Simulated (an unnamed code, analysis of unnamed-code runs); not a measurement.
# Migration in CsCaF3 (Pm-3m): V_F hop (4.5 Å), charge +1, part 2 of 3

Wanted: path and barrier of a jump of F in CsCaF3 (Pm-3m) at charge +1. The case: V_F hop (4.5 Å), in a cell of 60 host atoms with 1 F taken out.

unnamed code; plane-wave PAW DFT, PBEsol; nudged elastic band between two relaxed defect structures at fixed charge in a uniform background.

So far: The structure; Relaxation of the start point, charge +1; Relaxation of the end point, charge +1.

### Step 4. Nudged elastic band, charge +1

5 movable images are laid between the ends on a pair-potential path, which keeps atoms from colliding in the first guess. Each image feels the true force across the path and a spring force along it. The highest image is set to climb to the top of the path.

This step: plane-wave PAW DFT, PBEsol; nudged elastic band between two relaxed defect structures at fixed charge in a uniform background.

qp1.neb/input.yaml

```yaml
crystal:
  lattice:
    - [8.98746481, 4.4937324, 0.0]
    - [-8.98746481, 8.98746481, 0.0]
    - [0.0, 0.0, 8.98746481]
  atoms:
    - { symbol: Cs, position: [-0.000133, 0.00313192, -0.00322255] }
    - { symbol: Cs, position: [0.32947845, 0.33203511, -0.0036327] }
    - { symbol: Cs, position: [0.66653025, 0.16332544, -0.00321445] }
    - { symbol: Ca, position: [-1.722e-05, 0.25096972, 0.24989893] }
    - { symbol: Ca, position: [0.3331993, 0.08323102, 0.24989762] }
    - { symbol: Ca, position: [0.65424696, 0.40487846, 0.24989341] }
    - { symbol: F, position: [0.16509602, 0.16577538, 0.24988576] }
    - { symbol: F, position: [0.50129901, 0.00068046, 0.24992438] }
    - { symbol: F, position: [0.84102134, 0.34727323, 0.24992403] }
    - { symbol: F, position: [0.17342673, 0.41411407, 0.24988267] }
    - { symbol: F, position: [0.4969194, 0.24785859, 0.24989236] }
    - { symbol: F, position: [0.83317775, 0.08321142, 0.24987502] }
    - { symbol: F, position: [-0.00127222, 0.24999929, -8.989e-05] }
    - { symbol: F, position: [0.33323253, 0.08323953, -0.00016045] }
    - { symbol: F, position: [0.67659953, 0.42684008, 0.00512459] }
    - { symbol: Cs, position: [-0.00015335, 0.00312332, 0.50300396] }
    - { symbol: Cs, position: [0.32948978, 0.33203668, 0.50342925] }
    - { symbol: Cs, position: [0.66652583, 0.16331876, 0.50299725] }
    - { symbol: Ca, position: [-0.00122914, 0.2493361, 0.74990335] }
    - { symbol: Ca, position: [0.33321008, 0.08323052, 0.74990174] }
    - { symbol: Ca, position: [0.66773051, 0.41784756, 0.74989836] }
    - { symbol: F, position: [0.16603952, 0.16659479, 0.74991969] }
    - { symbol: F, position: [0.50036657, -0.00015067, 0.74990538] }
    - { symbol: F, position: [0.83235934, 0.33291608, 0.74988166] }
    - { symbol: F, position: [0.16584184, 0.41648138, 0.7499036] }
    - { symbol: F, position: [0.50099654, 0.25105191, 0.74990147] }
    - { symbol: F, position: [0.83319524, 0.08321013, 0.74991388] }
    - { symbol: F, position: [-0.00123272, 0.24999362, 0.49989814] }
    - { symbol: F, position: [0.33322378, 0.08325223, 0.49996004] }
    - { symbol: F, position: [0.6765425, 0.42684335, 0.49466863] }
    - { symbol: Cs, position: [0.00587337, 0.49694401, -0.00873277] }
    - { symbol: Cs, position: [0.33689664, 0.83440662, -0.00363753] }
    - { symbol: Cs, position: [0.66051144, 0.66949856, -0.00870755] }
    - { symbol: Ca, position: [0.01214202, 0.76158658, 0.24989541] }
    - { symbol: Ca, position: [0.33316353, 0.58321321, 0.24989309] }
    - { symbol: Ca, position: [0.66637692, 0.91545044, 0.24990404] }
    - { symbol: F, position: [0.15048652, 0.65568998, 0.24987986] }
    - { symbol: F, position: [0.51585468, 0.51074136, 0.24990347] }
    - { symbol: F, position: [0.82533175, 0.81914487, 0.2499264] }
    - { symbol: F, position: [0.16945133, 0.91861677, 0.249902] }
    - { symbol: F, position: [0.4929139, 0.75231212, 0.24990933] }
    - { symbol: F, position: [-0.01012901, 0.73968101, 0.0051186] }
    - { symbol: F, position: [0.33317594, 0.58321137, 1.095e-05] }
    - { symbol: F, position: [0.66761034, 0.91640968, -8.516e-05] }
    - { symbol: Cs, position: [0.0058258, 0.49691361, 0.50852806] }
    - { symbol: Cs, position: [0.33688824, 0.83440682, 0.50343024] }
    - { symbol: Cs, position: [0.66051502, 0.66950186, 0.50853243] }
    - { symbol: Ca, position: [-0.00132395, 0.7486104, 0.7498974] }
    - { symbol: Ca, position: [0.33317915, 0.58321376, 0.74989711] }
    - { symbol: Ca, position: [0.66761276, 0.91708679, 0.74990818] }
    - { symbol: F, position: [0.16698157, 0.66704471, 0.74989849] }
    - { symbol: F, position: [0.49940881, 0.49940266, 0.74990827] }
    - { symbol: F, position: [0.83403609, 0.83352663, 0.74990775] }
    - { symbol: F, position: [0.16542582, 0.91540471, 0.74989088] }
    - { symbol: F, position: [0.50053726, 0.74993924, 0.7499007] }
    - { symbol: F, position: [0.83320901, 0.58322413, 0.74991223] }
    - { symbol: F, position: [-0.01013678, 0.73964643, 0.4946718] }
    - { symbol: F, position: [0.33315587, 0.58320016, 0.49977881] }
    - { symbol: F, position: [0.66761672, 0.91641384, 0.49989875] }
total_charge: 1
basis:
  ecutwfc: 420
  xc_grid: 2
hamiltonian:
  xc: pbesol
kpoints:
  mp_grid: { grid: [1, 1, 1], shift: [0.25, 0.25, 0.25] }
scf:
  occupations: { method: fixed }
  max_iter: 150
output:
  forces: true
neb:
  images: 5
  f_tol: 0.04
  climbing: true
  initial_path: idpp
  max_iterations: 45
  order_check: true
  final_atoms:
    - { symbol: Cs, position: [0.00346663, 0.00093065, -0.00365544] }
    - { symbol: Cs, position: [0.33307945, 0.32985152, -0.00320563] }
[... 3 atom lines left out ...]
    - { symbol: Ca, position: [0.66641809, 0.41737356, 0.24989791] }
[... 8 atom lines left out ...]
    - { symbol: F, position: [0.66518149, 0.41644219, -9.349e-05] }
[... 14 atom lines left out ...]
    - { symbol: F, position: [0.66518521, 0.41644368, 0.49989076] }
[... 2 atom lines left out ...]
    - { symbol: Cs, position: [0.67237766, 0.6633278, -0.00864065] }
    - { symbol: Ca, position: [-0.00031336, 0.74964861, 0.24989871] }
    - { symbol: Ca, position: [0.32076044, 0.57134997, 0.24990067] }
    - { symbol: Ca, position: [0.67863522, 0.92795342, 0.24989838] }
[... 1 atom line left out ...]
    - { symbol: F, position: [0.50745279, 0.51367815, 0.2499102] }
    - { symbol: F, position: [0.81717301, 0.82224037, 0.24989168] }
[... 1 atom line left out ...]
    - { symbol: F, position: [0.83966096, 0.58067499, 0.24989541] }
[... 5 atom lines left out ...]
    - { symbol: Cs, position: [0.67235894, 0.663316, 0.50843019] }
[... 9 atom lines left out ...]
    - { symbol: F, position: [-0.00031463, 0.74964318, 0.4997781] }
[... 1 atom line left out ...]
    - { symbol: F, position: [0.65643655, 0.90602837, 0.49465174] }
```

On the command line:

```
> dft run input.yaml --threads 32 --pin off --max-ram 84787MiB --backend cuda --events-out ev --progress --plain --runs-dir out --max-vram 78GiB
```

Numbers of over 12 decimals in the logs are rounded to 6 here.

The program printed:

```text
[...]
Warning: neb: disabling space-group detection — the band's intermediate images generally break the endpoint symmetry, so the full k-mesh is solved, and no spatial operation symmetrises the density, except that a semilocal band can use its path's symmetry [...]
[...]
parallel-image band execution: 3 concurrent image workers
NEB image 0
[...]
Crystal: 59 atoms, lattice volume = 1088.937 Å³
Basis set: ecut = 420 eV, 21293 PW (Γ), exchange–correlation on 144×180×128 points (8 copies of the dense FFT grid, shifted against one another)
Bands: 295, of which v1, the nominal top of the filled ones, is band 236 counted from 1 (235 counted from 0)
Symmetry: 1 space group operations
k-points: 1
[...]
SCF iter   1: F=—  HF=-116682.773117 eV  |F-HF|=—  |Δ(HF+E_count)|=         —  Δρ=6.40e-3  dr2=3.47e-1  ethr=1.77e-3  ⟨swp⟩=6.0  Hψ=879  notcnv=0  defer=57
[...]
SCF iter   2: F=—  HF=-116682.703249 eV  |F-HF|=—  |Δ(HF+E_count)|=   6.99e-2  Δρ=1.71e-3  dr2=4.02e-2  ethr=7.35e-5  ⟨swp⟩=4.0  Hψ=541  notcnv=0  defer=57
[...]
SCF iter   9: F=-116682.709124 eV  HF=-116682.709124 eV  |F-HF|=4.20e-8  |Δ(HF+E_count)|=   2.84e-7  Δρ=3.19e-6  dr2=6.56e-8  ethr=2.12e-11  ⟨swp⟩=4.0  Hψ=919  notcnv=0
SCF 1 converged in 9 iterations: F = -116682.709124 eV  dr2 = 6.56e-8
[...]
NSCF: frozen V_eff on 1 k-points
NEB image 6
[...]
SCF 2 converged in 9 iterations: F = -116682.709172 eV  dr2 = 6.53e-8
[...]
NEB end point (image 0): max|allowed force component| = 5.592e-3 eV/Å (the criterion of neb.relax_end_points is 1.000e-2)
[...]
SCF 3 converged in 10 iterations: F = -116682.122417 eV  dr2 = 6.33e-9
[...]
SCF 10 converged in 10 iterations: F = -116680.514081 eV  dr2 = 3.21e-8
[...]
SCF 17 converged in 8 iterations: F = -116682.444089 eV  dr2 = 8.99e-8
[...]
SCF 24 converged in 8 iterations: F = -116681.657043 eV  dr2 = 1.89e-8
[...]
SCF 31 converged in 6 iterations: F = -116681.658052 eV  dr2 = 9.27e-8
[...]
SCF 38 converged in 7 iterations: F = -116680.966678 eV  dr2 = 6.01e-8
[...]
SCF 45 converged in 6 iterations: F = -116681.665958 eV  dr2 = 3.35e-8
[...]
SCF 52 converged in 6 iterations: F = -116681.656369 eV  dr2 = 8.68e-8
[...]
SCF 59 converged in 6 iterations: F = -116682.463017 eV  dr2 = 7.92e-8
[...]
SCF 66 converged in 8 iterations: F = -116681.069329 eV  dr2 = 2.54e-8
[...]
SCF 73 converged in 8 iterations: F = -116682.420585 eV  dr2 = 4.78e-9
[...]
SCF 80 converged in 8 iterations: F = -116681.476595 eV  dr2 = 1.23e-8
[...]
SCF 87 converged in 8 iterations: F = -116681.564087 eV  dr2 = 6.96e-9
[...]
SCF 94 converged in 6 iterations: F = -116682.377405 eV  dr2 = 1.67e-8
[...]
SCF 101 converged in 9 iterations: F = -116681.211609 eV  dr2 = 2.53e-10
[...]
SCF 108 converged in 11 iterations: F = -116681.176751 eV  dr2 = 4.82e-11
[...]
SCF 115 converged in 9 iterations: F = -116681.214179 eV  dr2 = 5.36e-10
[...]
SCF 122 converged in 9 iterations: F = -116682.630277 eV  dr2 = 1.16e-8
[...]
SCF 129 converged in 8 iterations: F = -116681.230394 eV  dr2 = 6.25e-8
[...]
SCF 136 converged in 10 iterations: F = -116681.266707 eV  dr2 = 1.32e-8
[...]
SCF 143 converged in 10 iterations: F = -116681.195521 eV  dr2 = 3.87e-8
[...]
SCF 150 converged in 8 iterations: F = -116681.326842 eV  dr2 = 7.46e-8
[...]
- { symbol: Cs, position: [0.668858, 0.174251, -0.001413] }
    - { symbol: Ca, position: [-0.000617, 0.259753, 0.249928] }
    - { symbol: Ca, position: [0.337079, 0.086198, 0.249915] }
    - { symbol: Ca, position: [0.635968, 0.416735, 0.249381] }
    - { symbol: F, position: [0.164044, 0.168135, 0.249961] }
    - { symbol: F, position: [0.493052, -0.017329, 0.249972] }
    - { symbol: F, position: [0.833594, 0.354189, 0.250040] }
    - { symbol: F, position: [0.144264, 0.430238, 0.249966] }
    - { symbol: F, position: [0.519402, 0.236838, 0.249966] }
    - { symbol: F, position: [0.832363, 0.094812, 0.249977] }
    - { symbol: F, position: [-0.001199, 0.253321, -0.000393] }
    - { symbol: F, position: [0.333747, 0.082731, -0.000471] }
    - { symbol: F, position: [0.668356, 0.425813, 0.000906] }
    - { symbol: Cs, position: [0.005804, 0.006715, 0.502140] }
    - { symbol: Cs, position: [0.323947, 0.323505, 0.520161] }
    - { symbol: Cs, position: [0.668851, 0.174276, 0.501367] }
    - { symbol: Ca, position: [-0.002340, 0.251559, 0.749939] }
    - { symbol: Ca, position: [0.335810, 0.082778, 0.749926] }
    - { symbol: Ca, position: [0.667133, 0.418891, 0.749502] }
    - { symbol: F, position: [0.160648, 0.161169, 0.750014] }
    - { symbol: F, position: [0.503037, 0.001825, 0.749938] }
    - { symbol: F, position: [0.833246, 0.335771, 0.749941] }
    - { symbol: F, position: [0.165701, 0.420265, 0.749934] }
    - { symbol: F, position: [0.502024, 0.250467, 0.749936] }
    - { symbol: F, position: [0.832880, 0.085937, 0.749956] }
    - { symbol: F, position: [-0.001211, 0.253336, 0.500253] }
    - { symbol: F, position: [0.333757, 0.082698, 0.500308] }
    - { symbol: F, position: [0.668206, 0.425877, 0.497951] }
    - { symbol: Cs, position: [0.002084, 0.499747, -0.004984] }
    - { symbol: Cs, position: [0.334727, 0.835839, -0.006234] }
    - { symbol: Cs, position: [0.675292, 0.674187, -0.028766] }
    - { symbol: Ca, position: [0.017543, 0.762953, 0.249907] }
    - { symbol: Ca, position: [0.341814, 0.562704, 0.249365] }
    - { symbol: Ca, position: [0.685605, 0.931612, 0.249897] }
    - { symbol: F, position: [0.183269, 0.675036, 0.250095] }
    - { symbol: F, position: [0.413375, 0.416839, 0.250101] }
    - { symbol: F, position: [0.844375, 0.841006, 0.249959] }
    - { symbol: F, position: [0.171392, 0.921902, 0.249954] }
    - { symbol: F, position: [0.621643, 0.595275, 0.250264] }
    - { symbol: F, position: [-0.002178, 0.743078, 0.004501] }
    - { symbol: F, position: [0.351247, 0.593235, 0.004130] }
    - { symbol: F, position: [0.663778, 0.911712, 0.004394] }
    - { symbol: Cs, position: [0.002002, 0.499725, 0.504995] }
    - { symbol: Cs, position: [0.334754, 0.835828, 0.506184] }
    - { symbol: Cs, position: [0.675360, 0.674335, 0.529147] }
    - { symbol: Ca, position: [0.004328, 0.751158, 0.749919] }
    - { symbol: Ca, position: [0.336652, 0.586070, 0.749507] }
    - { symbol: Ca, position: [0.669556, 0.920791, 0.749901] }
    - { symbol: F, position: [0.170268, 0.668616, 0.749914] }
    - { symbol: F, position: [0.499245, 0.500495, 0.749813] }
    - { symbol: F, position: [0.844967, 0.843436, 0.750037] }
    - { symbol: F, position: [0.171690, 0.915238, 0.749928] }
    - { symbol: F, position: [0.500330, 0.754849, 0.750016] }
    - { symbol: F, position: [0.837904, 0.584902, 0.749975] }
    - { symbol: F, position: [-0.002150, 0.743054, 0.495314] }
    - { symbol: F, position: [0.351248, 0.593137, 0.494687] }
    - { symbol: F, position: [0.663741, 0.911738, 0.495392] }
```

Wall time 45 s (1 × NVIDIA GB200 with 32 threads of Arm Neoverse V2, shared host); peak memory 2.1 GiB.

The column dr2 measures how far the density is from self-consistency, as an energy; F and HF (Harris–Foulkes) agree once it is small.

The path, image by image:

```
image  path (Å)  energy (eV)      F41: x, y, z (Å)
    0     0.000       0.0000  -2.331, 8.976, 2.246
    1     1.124       0.3317  -1.615, 8.897, 2.247
    2     2.248       1.2529  -0.748, 8.478, 2.248
    3     3.373       1.4964   0.237, 8.144, 2.249
    4     4.344       1.0863   0.982, 8.567, 2.248
    5     5.316       0.2698   1.713, 8.910, 2.247
    6     6.288       0.0000   2.328, 8.992, 2.246
```

Read from the output:

```yaml
free_energy: -116681.2128 eV
barrier_forward: 1.496 eV
barrier_backward: 1.496 eV
end_less_start: -4.80e-5 eV
hop_length: 4.659 Å
```

Track of the atom that was set to move:

```
image   x (Å)  y (Å)  z (Å)  nearest neighbour  distance (Å)
    0  -2.331  8.976  2.246                 Ca         2.239
    1  -1.615  8.897  2.247                 Ca         2.253
    2  -0.748  8.478  2.248                 Ca         2.235
    3   0.237  8.144  2.249                 Ca         2.319
    4   0.982  8.567  2.248                 Ca         2.214
    5   1.713   8.91  2.247                 Ca         2.262
    6   2.328  8.992  2.246                 Ca         2.239
```

The band met its tolerance of 0.04 eV/Å after 20 iterations, with image 3 on top (the start counts as 0). F41, which moves farthest between the ends, has 2 Ca at 2.24 Å nearest at the start and 1 Ca at 2.32 Å and 1 F at 2.55 Å at the top. In at least one step between neighbouring images a covalent bond changes partner or an atom goes far. The images sample such a step coarsely, so the top may lie higher.

### Step 5. Single point at the start point, PBEsol, denser k-mesh

Three single points on a mesh of more k-points (start, top, end) test the sampling. The start is shown; top and end are run alike.

This step: plane-wave PAW DFT, PBEsol; single point of a defect supercell on a structure of the PBEsol path.

qp1.start.mesh/input.yaml

```yaml
crystal:
  lattice:
    - [8.98746481, 4.4937324, 0.0]
    - [-8.98746481, 8.98746481, 0.0]
    - [0.0, 0.0, 8.98746481]
  atoms:
    - { symbol: Cs, position: [-0.000133, 0.00313192, -0.00322255] }
    - { symbol: Cs, position: [0.32947845, 0.33203511, -0.0036327] }
[... 3 atom lines left out ...]
    - { symbol: Ca, position: [0.65424696, 0.40487846, 0.24989341] }
[... 8 atom lines left out ...]
    - { symbol: F, position: [0.67659953, 0.42684008, 0.00512459] }
[... 14 atom lines left out ...]
    - { symbol: F, position: [0.6765425, 0.42684335, 0.49466863] }
[... 2 atom lines left out ...]
    - { symbol: Cs, position: [0.66051144, 0.66949856, -0.00870755] }
    - { symbol: Ca, position: [0.01214202, 0.76158658, 0.24989541] }
    - { symbol: Ca, position: [0.33316353, 0.58321321, 0.24989309] }
    - { symbol: Ca, position: [0.66637692, 0.91545044, 0.24990404] }
[... 1 atom line left out ...]
    - { symbol: F, position: [0.51585468, 0.51074136, 0.24990347] }
    - { symbol: F, position: [0.82533175, 0.81914487, 0.2499264] }
[... 1 atom line left out ...]
    - { symbol: F, position: [0.4929139, 0.75231212, 0.24990933] }
[... 5 atom lines left out ...]
    - { symbol: Cs, position: [0.66051502, 0.66950186, 0.50853243] }
[... 9 atom lines left out ...]
    - { symbol: F, position: [-0.01013678, 0.73964643, 0.4946718] }
[... 1 atom line left out ...]
    - { symbol: F, position: [0.66761672, 0.91641384, 0.49989875] }
total_charge: 1
basis:
  ecutwfc: 420
  xc_grid: 2
hamiltonian:
  xc: pbesol
kpoints:
  mp_grid: { grid: [2, 2, 2], shift: [0.5, 0.5, 0.5] }
scf:
  occupations: { method: fixed }
  max_iter: 150
output:
  forces: true
  eigenvalues: true
checkpoint:
  write: "../qp1.start.mesh.run"
  compress: false
  write_wavefunctions: false
  write_every: 100000
```

The program printed:

```text
[...]
Crystal: 59 atoms, lattice volume = 1088.937 Å³
Basis set: ecut = 420 eV, 21293 PW (Γ), exchange–correlation on 144×180×128 points (8 copies of the dense FFT grid, shifted against one another)
Bands: 295, of which v1, the nominal top of the filled ones, is band 236 counted from 1 (235 counted from 0)
Symmetry: 1 space group operations
[...]
k-points: 4 of 8 (time reversal used)
[...]
SCF iter   1: F=—  HF=-116682.767545 eV  |F-HF|=—  |Δ(HF+E_count)|=         —  Δρ=6.42e-3  dr2=3.50e-1  ethr=1.77e-3  ⟨swp⟩=5.0  Hψ=3816  notcnv=0  defer=224
[...]
SCF iter   3: F=—  HF=-116682.694955 eV  |F-HF|=—  |Δ(HF+E_count)|=   1.12e-3  Δρ=6.86e-4  dr2=1.66e-2  ethr=8.68e-6  ⟨swp⟩=2.0  Hψ=1398  notcnv=0  defer=140
automatic band count: iteration 3 solves 273 bands in place of 295: the levels show a gap, and the empty bands left out lie too high to hold charge; the band table lists the bands solved (type scf.n_extra_bands for more)
SCF iter   4: F=—  HF=-116682.701182 eV  |F-HF|=—  |Δ(HF+E_count)|=   6.23e-3  Δρ=3.10e-4  dr2=2.97e-3  ethr=3.51e-6  ⟨swp⟩=4.0  Hψ=1702  notcnv=0  defer=140
[...]
SCF iter   8: F=—  HF=-116682.701826 eV  |F-HF|=—  |Δ(HF+E_count)|=   5.51e-6  Δρ=3.61e-6  dr2=1.48e-7  ethr=4.37e-10  ⟨swp⟩=2.0  Hψ=1872  notcnv=0  defer=140
[...]
SCF 1 converged in 9 iterations: F = -116682.701826 eV  dr2 = 6.60e-8
[...]
SCF converged after 9 iterations
[...]
```

It took 1.8 s on 1 × NVIDIA GB200 with 32 threads; peak memory 1.4 GiB.

This step gave:

```
free energy : -116682.7018 eV
```

### Step 6. Barrier from single points, PBEsol, denser k-mesh

Analysis of the runs above: barrier from PBEsol single points on the PBEsol path.

It gives:

* barrier forward: 1.494 eV
* barrier backward: 1.494 eV
* end less start: -4.35e-5 eV

This gives 1.494 eV against the band's 1.496 eV (backward 1.494 against 1.496 eV). This mesh holds only the band's own point and its sign variants, so it tests the average over those and no finer sampling.

(Part 2 of 3 ends here.)

[Logs are printed without paths, hosts, clocks, repeated set-up lines and the standing remarks that a program may print on its own settings, such as how far it seeks lower states.]

[Hosts, paths, dates, database ids (printed as entryN), source tags and the programs' standing remarks are cut or masked in the printed files.]
